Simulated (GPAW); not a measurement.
The P K edge of atom 2 in SnP (I4mm), with 1 Sn at 2.55 Å and 4 Sn at 2.74 Å (distorted square pyramidal, site symmetry 4mm), was computed in 2 ways: excited-electron core hole (neutral cell) and no core hole. Program and functional: GPAW, LDA, Gaussian full width 0.9 eV up to 4 eV, rising linearly to 3.5 eV at 25 eV; cells of 2 and 12 atoms (the run without a hole in the smaller).

Each run is counted from its own lowest empty level or Fermi level and scaled to a mean of 1 over its first 20 eV.

| E (eV) | run 1 | run 2 |
| --- | --- | --- |
| -2.0 | 0.00 | 0.00 |
| -1.5 | 0.00 | 0.00 |
| -1.0 | 0.00 | 0.01 |
| -0.5 | 0.06 | 0.15 |
| 0.0 | 0.42 | 0.75 |
| 0.5 | 1.01 | 1.23 |
| 1.0 | 1.16 | 0.88 |
| 1.5 | 0.72 | 0.80 |
| 2.0 | 0.64 | 1.46 |
| 2.5 | 1.02 | 2.04 |
| 3.0 | 1.47 | 2.16 |
| 3.5 | 1.63 | 2.07 |
| 4.0 | 1.82 | 2.11 |
| 4.5 | 2.06 | 1.81 |
| 5.0 | 1.99 | 1.44 |
| 5.5 | 1.87 | 1.32 |
| 6.0 | 1.71 | 1.20 |
| 6.5 | 1.50 | 1.09 |
| 7.0 | 1.36 | 1.00 |
| 7.5 | 1.30 | 0.85 |
| 8.0 | 1.11 | 0.67 |
| 8.5 | 0.86 | 0.55 |
| 9.0 | 0.69 | 0.51 |
| 9.5 | 0.59 | 0.51 |
| 10.0 | 0.55 | 0.53 |
| 10.5 | 0.55 | 0.58 |
| 11.0 | 0.60 | 0.65 |
| 11.5 | 0.67 | 0.73 |
| 12.0 | 0.73 | 0.78 |
| 12.5 | 0.78 | 0.81 |
| 13.0 | 0.81 | 0.82 |
| 13.5 | 0.81 | 0.81 |
| 14.0 | 0.80 | 0.80 |
| 14.5 | 0.78 | 0.81 |
| 15.0 | 0.78 | 0.83 |
| 15.5 | 0.79 | 0.85 |
| 16.0 | 0.81 | 0.85 |
| 16.5 | 0.81 | 0.83 |
| 17.0 | 0.79 | 0.81 |
| 17.5 | 0.77 | 0.80 |
| 18.0 | 0.76 | 0.78 |
| 18.5 | 0.74 | 0.78 |
| 19.0 | 0.73 | 0.77 |
| 19.5 | 0.72 | 0.77 |
| 20.0 | 0.71 | 0.78 |
| 20.5 | 0.71 | 0.80 |
| 21.0 | 0.72 | 0.83 |
| 21.5 | 0.74 | 0.87 |
| 22.0 | 0.77 | 0.91 |
| 22.5 | 0.80 | 0.95 |
| 23.0 | 0.84 | 1.00 |
| 23.5 | 0.88 | 1.04 |
| 24.0 | 0.93 | 1.08 |
| 24.5 | 0.97 | 1.10 |
| 25.0 | 1.01 | 1.10 |
| 25.5 | 1.03 | 1.08 |
| 26.0 | 1.03 | 1.04 |
| 26.5 | 1.02 | 0.99 |
| 27.0 | 0.98 | 0.94 |
| 27.5 | 0.94 | 0.89 |
| 28.0 | 0.89 | 0.85 |
| 28.5 | 0.85 | 0.83 |
| 29.0 | 0.82 | 0.83 |
| 29.5 | 0.82 | 0.85 |
| 30.0 | 0.83 | 0.89 |

Which run is which?

Run 1: no core hole (area from −2 to 6 eV 8.4, main maxima 0.8 eV (1.20), 4.6 eV (2.07) and 13.3 eV (0.82)). Run 2: excited-electron core hole (neutral cell) (area from −2 to 6 eV 9.4, main maxima 0.5 eV (1.23), 2.9 eV (2.17), 4.0 eV (2.11) and 15.7 eV (0.85)). With each curve scaled to its own mean, the area from −2 to 6 eV with the hole is 9.4 against 8.4, and the centre of weight from −1 to 20 eV moves by -0.3 eV (first and strongest maxima below 20 eV: 0.8 eV (1.20), 4.6 eV (2.07) and 13.3 eV (0.82) without the hole, 0.5 eV (1.23), 2.9 eV (2.17) and 4.0 eV (2.11) with it); the shape changes all the same, by 30 % r.m.s.

What the underlying runs cost (GPAW, LDA, SnP, cutoff 430 eV), all on 4 MPI ranks of Arm Neoverse V2, shared host:

| run | atoms | k-mesh | spectrum's k-mesh | empty bands | core hole | wall time |
| --- | --- | --- | --- | --- | --- | --- |
| SCF | 2 | 9×9×9 | – | – | – | 5 s |
| core-level spectrum | 2 | 12×12×12 | 11×11×11 | 29 | – | 66 s |
| core-level spectrum | 12 | 5×5×4 | 6×6×5 | 159 | XCH | 10 min |

[Hosts, paths, dates, database ids (printed as entryN), source tags and the programs' standing remarks are cut or masked in the printed files.]

[Lists of maxima count a maximum above −3 eV only where it reaches 4 % of the highest in the window and stands out from its surroundings by 2 % of it (1.5 % where it reaches 55 %); shoulders and weaker maxima are passed over, and of the rest the first, up to two pre-edge ones and the few strongest are named.]
